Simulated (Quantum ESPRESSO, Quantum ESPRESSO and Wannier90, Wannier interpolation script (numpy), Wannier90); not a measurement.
**Ag: Hall response under strain**

How sensitive is the Hall response of Ag to the lattice?

Main program and level: Quantum ESPRESSO and Wannier90; PBE, plane waves, spinors with spin–orbit coupling; Wannier interpolation.

## Step 1: The structure

The structure is cubic, space group Fm-3m (No. 225). Conventional cell: a = 4.085 Å, b = 4.085 Å, c = 4.085 Å, α = 90.00°, β = 90.00°, γ = 90.00°. Nearest to Ag lie 12 Ag at 2.89 Å.

The cell is taken from the Crystallography Open Database. 

## Step 2: Self-consistent run, Quantum ESPRESSO

Without spin–orbit coupling the spin Hall conductivity of a non-magnetic crystal vanishes, so the run uses two-component states. It also sets the energy scale for the windows of the Wannier step.

scf.in

```
&control
  calculation = 'scf', prefix = 'w', outdir = './tmp', pseudo_dir = './pseudo'
/
&system
  ibrav = 0, nat = 1, ntyp = 1
  ecutwfc = 70
  occupations = 'smearing', smearing = 'fd', degauss = 0.003675
  nbnd = 29
  noncolin = .true., lspinorb = .true.
/
&electrons
  conv_thr = 1e-09, mixing_beta = 0.4, mixing_mode = 'plain', electron_maxstep = 100
/
CELL_PARAMETERS angstrom
 0.00000000 2.04275000 2.04275000
 2.04275000 0.00000000 2.04275000
 2.04275000 2.04275000 0.00000000
ATOMIC_SPECIES
 Ag 1.0 Ag.upf
ATOMIC_POSITIONS crystal
 Ag 0.00000000 0.00000000 0.00000000
K_POINTS automatic
 9 9 9 0 0 0
```

On the command line:

```bash
$ OMP_NUM_THREADS=1 mpirun -n 8 pw.x -nk 8 -in scf.in > scf.out
```

The log of the run:

```text
[excerpt: banner, timings and solver notes left out]
Program PWSCF v.7.5 starts
     bravais-lattice index     =            0
     lattice parameter (alat)  =       5.4592  a.u.
     unit-cell volume          =     115.0462 (a.u.)^3
     number of atoms/cell      =            1
     number of atomic types    =            1
     number of electrons       =        19.00
     number of Kohn-Sham states=           29
[...]
Called by electrons:
     Called by c_bands:
     Called by *egterg:
     Called by h_psi:
                                        0.00s GPU  (     262 calls)
     General routines
     Parallel routines
=------------------------------------------------------------------------------=
   JOB DONE.
=------------------------------------------------------------------------------=
=------------------------------------------------------------------------------=
   JOB DONE.
=------------------------------------------------------------------------------=
[key lines of the parts left out:]
!    total energy              =    -310.00700184 Ry
the Fermi energy is    17.7580 ev
convergence has been achieved in  16 iterations
```

Elapsed: 9.5 s, on 8 MPI ranks of Arm Neoverse V1, shared host; 75 s of CPU time.

Numbers from this step:

* Fermi energy: 17.76 eV

The run, held to time reversal, converged; its Fermi energy lies at 17.76 eV on this program's zero.

## Step 3: Non-self-consistent run

This interface needs every point of a uniform mesh, without symmetry, and many empty states for the outer window.

nscf.in

```
&control
  calculation = 'nscf', prefix = 'w', outdir = './tmp', pseudo_dir = './pseudo', verbosity = 'low'
/
&system
  ibrav = 0, nat = 1, ntyp = 1
  ecutwfc = 70
  occupations = 'smearing', smearing = 'fd', degauss = 0.003675
  nbnd = 46
  noncolin = .true., lspinorb = .true.
  nosym = .true., noinv = .true.
/
&electrons
  conv_thr = 1e-09, mixing_beta = 0.4, mixing_mode = 'plain', electron_maxstep = 100, diago_full_acc = .true.
/
CELL_PARAMETERS angstrom
 0.00000000 2.04275000 2.04275000
 2.04275000 0.00000000 2.04275000
 2.04275000 2.04275000 0.00000000
ATOMIC_SPECIES
 Ag 1.0 Ag.upf
ATOMIC_POSITIONS crystal
 Ag 0.00000000 0.00000000 0.00000000
K_POINTS crystal
216
 0.0000000000 0.0000000000 0.0000000000 0.00462963
 0.0000000000 0.0000000000 0.1666666667 0.00462963
 0.0000000000 0.0000000000 0.3333333333 0.00462963
 ... (the rest of the uniform mesh)
```

On the command line:

```bash
$ OMP_NUM_THREADS=1 mpirun -n 8 pw.x -nk 8 -in nscf.in > nscf.out
```

The log of the run:

```text
[excerpt: banner, timings and solver notes left out]
[banner, memory and clock lines left out]
     bravais-lattice index     =            0
     lattice parameter (alat)  =       5.4592  a.u.
     unit-cell volume          =     115.0462 (a.u.)^3
     number of atoms/cell      =            1
     number of atomic types    =            1
     number of electrons       =        19.00
     number of Kohn-Sham states=           46
     kinetic-energy cutoff     =      70.0000  Ry
     charge density cutoff     =     280.0000  Ry
[...]
Dense  grid:     9185 G-vectors     FFT dimensions: (  30,  30,  30)
     The potential is recalculated from file :
     ./tmp/w.save/charge-density
     Starting wfcs are   20 randomized atomic wfcs +   26 random wfcs
     Band Structure Calculation
     End of band structure calculation
     Number of k-points >= 100: set verbosity='high' to print the bands.
     the Fermi energy is    17.2957 ev
     (compare with:    17.7580 eV, computed in scf)
     XML data file, pseudopotentials, collected wavefunctions
                                        0.00s GPU  (     762 calls)
                                        0.00s GPU  (     762 calls)
```

Wall time 30 s (8 MPI ranks); 4 min of CPU time.

## Step 4: The interface to Wannier90

Overlaps between neighbouring points give spreads and the position operator; the spin matrices serve the spin current.

pw2wan.in

```
&inputpp
  outdir = './tmp', prefix = 'w', seedname = 'w'
  write_mmn = .true., write_amn = .true., write_spn = .true., spn_formatted = .true.
/
```

On the command line:

```bash
$ OMP_NUM_THREADS=1 mpirun -n 8 pw2wannier90.x -in pw2wan.in > pw2wannier90.out
```

The log of the run:

```text
[excerpt: banner, timings and solver notes left out]
[banner, memory and clock lines left out]
     Reading nscf_save data
     ./tmp/w.save/
     IMPORTANT: XC functional enforced from input :
     Exchange-correlation= PBE
                           (   1   4   3   4   0   0   0)
     Any further DFT definition will be discarded
     Please, verify this is what you really want
     Reading collected, re-writing distributed wavefunctions
      Spin CASE ( non-collinear )
  Wannier mode is: standalone
  -----------------
  *** Reading nnkp
  -----------------
[...]
0.000000    0.000000    0.000000  1  1  1    1.000000
[... cut ...]
  *** Compute  A projections
  Number of local k points =      216
  AMN calculated
  ---------------
  *** Compute  M
  ---------------
  Number of local k points =      216
  MMN calculated
  ------------------
  *** Compute  Spin
  ------------------
  Number of local k points =      216
  SPIN calculated
  *** Orbital terms are not computed
  *** SHC terms are not computed
  ----------------
  *** Write bands
  ----------------
  *** Plot info is not printed
  *** Parity info is not printed
  ------------
  *** Stop pp
  ------------
     Internal routines:
     Internal routines:
```

It took 14 s on 8 MPI ranks.

## Step 5: Subspace and localisation

Wannier90 first disentangles the subspace, then fixes the gauge.

w.win

```
num_wann = 18
num_bands = 38
exclude_bands = 1-8
dis_win_max = 51.84
dis_froz_max = 20.76
dis_num_iter = 200
dis_conv_tol = 1e-7
dis_mix_ratio = 0.8
num_iter = 200
conv_tol = 1e-6
conv_window = 4
num_print_cycles = 50
guiding_centres = true
spinors = true
spn_formatted = true
write_u_matrices = true
begin projections
f=0.000000,0.000000,0.000000:s;p;d
end projections
begin unit_cell_cart
ang
 0.00000000 2.04275000 2.04275000
 2.04275000 0.00000000 2.04275000
 2.04275000 2.04275000 0.00000000
end unit_cell_cart
begin atoms_frac
Ag 0.00000000 0.00000000 0.00000000
end atoms_frac
mp_grid = 6 6 6
begin kpoints
 0.0000000000 0.0000000000 0.0000000000
 0.0000000000 0.0000000000 0.1666666667
 0.0000000000 0.0000000000 0.3333333333
 ... (the rest of the uniform mesh)
end kpoints
```

On the command line:

```bash
$ OMP_NUM_THREADS=1 mpirun -n 8 wannier90.x w > wannier90.out
```

The log of the run:

```text
[excerpt: banners, tables of k-points and intermediate centres left out]
                                    SYSTEM
                                    ------
                              Lattice Vectors (Ang)
                    a_1     0.000000   2.042750   2.042750
                    a_2     2.042750   0.000000   2.042750
                    a_3     2.042750   2.042750   0.000000
                   Unit Cell Volume:      17.04809  (Ang^3)
                        Reciprocal-Space Vectors (Ang^-1)
                    b_1    -1.537923   1.537923   1.537923
[...]
 All done: wannier90 exiting
```

Numbers from this step:

| Property | Result |
| --- | --- |
| gauge-invariant spread | 13.83 Å² |
| diagonal spread | 1.85e-4 Å² |
| off-diagonal spread | 8.717 Å² |
| total spread | 22.55 Å² |

Interpolated by postw90 (geninterp) along a path through the zone, the model misses the run's bands near the Fermi energy by 45 meV r.m.s. (94 meV at most).

## Step 6: Berry-phase sums

Now the model is summed over the zone. Several meshes show the convergence; the finer ones use the symmetry of the state to skip equivalent points.

A script takes Wannier90's subspace and gauge as they are, with no iterations of its own, and reads the exact spin matrices. Pairs of states closer than 0.02 eV are damped in the spin and orbital sums (the key broadening serves the optics alone). Meshes are rounded to multiples of the Wannier mesh, and the results are averaged over the point group, which imposes its zeros and equalities. 

berry.in

```
seed = w
model = wannier90
reduce_mesh = true
fermi_energy = 17.75804
temperature = 300
threads = 8
electrons = 11
meshes = 42 42 42  90 90 90  132 132 132
outer_window = 9.47 51.84
frozen_window = 9.47 20.76
broadening = 0.1
```

On the command line:

```bash
$ python berry.py berry.in
```

The log of the run:

```text
Wannier interpolation of Berry-phase quantities

 bands 38, functions 18, k-points 216 (6 6 6), neighbours 8
 states in the outer window: 24 to 36; frozen: 10 to 12
 subspace: Omega_I = 13.8342 A^2 [...]; least singular value of the projections 2.26e-01; [...]; share on the trial orbitals 0.9906
 total spread 22.5516 A^2
   n      centre (A)                     spread (A^2)
   1    0.0000    0.0000    0.0000     1.7410
   2    0.0000    0.0000    0.0000     1.7410
   3    0.0000    0.0000    0.0000     2.1419
   4    0.0000    0.0000    0.0000     2.1419
   5    0.0000    0.0000    0.0000     2.1419
   6    0.0000    0.0000    0.0000     2.1419
[...]
sums are averaged over 96 operations of the point group (48 with time reversal)
 Fermi level of the model for 11 electrons at 300 K: 17.4929 eV (-265 meV from the typed one)
 model ready after 3 s

 anomalous Hall conductivity at the Fermi level (S/cm)
   mesh            T = 0: yz          zx          xy    |  T: yz          zx          xy       seconds   points summed
   42   42   42          0.0         0.0         0.0  |         0.0         0.0         0.0       5.6     74088
   90   90   90          0.0         0.0         0.0  |         0.0         0.0         0.0       2.1     25920
  132  132  132          0.0         0.0         0.0  |         0.0         0.0         0.0       5.3     70848
 mesh 42 42 42: spin Hall z:xy x:yz y:zx      56.9      56.9      56.9; orbital    -534.3    -534.3    -534.3; Nernst   0.000   0.000   0.000
 mesh 90 90 90: spin Hall z:xy x:yz y:zx      56.9      56.9      56.9; orbital    -534.2    -534.2    -534.2; Nernst   0.000   0.000   0.000
 mesh 132 132 132: spin Hall z:xy x:yz y:zx      56.9      56.9      56.9; orbital    -534.4    -534.4    -534.4; Nernst   0.000   0.000   0.000
 largest part removed by the averaging on the shifted mesh 42 42 42 (noise of model and mesh): ahc 0, shc 0, ohc 1

 at the Fermi level, T = 300 K: states below 11.000, density of states 0.269 /eV a cell
[...]
plasma energies xx yy zz (eV):    9.066    9.066    9.066
[...]
spin Hall conductivity ((hbar/e) S/cm); rows current, columns field
   x         0.0        0.0        0.0
             0.0        0.0       56.9
             0.0      -56.9        0.0
   y         0.0        0.0      -56.9
             0.0        0.0        0.0
            56.9        0.0        0.0
   z         0.0       56.9        0.0
           -56.9        0.0        0.0
             0.0        0.0        0.0
 orbital (atom-centred) Hall conductivity ((hbar/e) S/cm); rows current, columns field
   x         0.0        0.0        0.0
             0.0        0.0     -534.4
             0.0      534.4        0.0
   y         0.0        0.0      534.4
             0.0        0.0        0.0
          -534.4        0.0        0.0
   z         0.0     -534.4        0.0
           534.4        0.0        0.0
             0.0        0.0        0.0
[...]
done after 16 s
```

The job ended after 16 s (8 threads; peak memory 0.27 GiB; 1.8 min of CPU time).

The model's Fermi energy had to move by over 0.25 eV to hold the electrons, so its sums are not taken as properties.

Read from the output:

* least singular value of the projections: 0.2256
* miss along the path near the Fermi energy, r.m.s.: 0.0453 eV
* miss along the path near the Fermi energy, largest: 0.0938 eV

## Step 7: The state with spin–orbit coupling, Quantum ESPRESSO

The cell is changed (axial strain -0.040, counted from the unstrained cell), and the chain is run anew.

The cell differs from the one that the last finished run ended in (a 2.889 → 2.862 Å, b 2.889 → 2.862 Å, c 2.889 → 2.948 Å, α 60.0 → 59.0°, β 60.0 → 59.0°, γ 60.0 → 62.0°).

scf.in: that of step 2 with these lines changed.

```diff
@@ -14,5 +14,5 @@
 CELL_PARAMETERS angstrom
- 0.00000000 2.04275000 2.04275000
- 2.04275000 0.00000000 2.04275000
- 2.04275000 2.04275000 0.00000000
+ 0.00000000 2.08487299 1.96104000
+ 2.08487299 0.00000000 1.96104000
+ 2.08487299 2.08487299 0.00000000
 ATOMIC_SPECIES
```

On the command line:

```bash
$ OMP_NUM_THREADS=1 mpirun -n 8 pw.x -nk 8 -in scf.in > scf.out
```

The log of the run:

```text
[excerpt: banner, timings and solver notes left out]
[banner, memory and clock lines left out]
     bravais-lattice index     =            0
     lattice parameter (alat)  =       5.4088  a.u.
     unit-cell volume          =     115.0462 (a.u.)^3
     number of atoms/cell      =            1
     number of atomic types    =            1
     number of electrons       =        19.00
     number of Kohn-Sham states=           29
[...]
The total energy is F=E-TS. E is the sum of the following terms:
     one-electron contribution =    -120.21941872 Ry
     hartree contribution      =      70.92826546 Ry
     xc contribution           =     -46.34074992 Ry
     ewald contribution        =    -214.37436937 Ry
     convergence has been achieved in  15 iterations
     XML data file, charge density, pseudopotentials, collected wavefunctions
                                        0.00s GPU  (     492 calls)
                                        0.00s GPU  (     492 calls)
[key lines of the parts left out:]
!    total energy              =    -310.00647522 Ry
the Fermi energy is    17.7849 ev
```

The job ended after 17 s (8 MPI ranks).

Numbers from this step:

* Fermi energy: 17.78 eV

The run, held to time reversal, converged; its Fermi energy lies at 17.78 eV on this program's zero.

[end of part 1 of 2]

[Logs and program files are shortened in this print: banners, set-up blocks, solver, clock and traceback lines can be left out without a mark of their own.]

[Logs are printed without paths, hosts, clocks, repeated set-up lines and the standing remarks that a program may print on its own settings, such as how far it seeks lower states.]

[Hosts, paths, dates, database ids (printed as entryN), source tags and the programs' standing remarks are cut or masked in the printed files.]

[Where a cell is said to come from a database of computed structures, the database is the Materials Project.]

[Lattice constants of own cells that a recipe calls measured were typed without a cited source.]
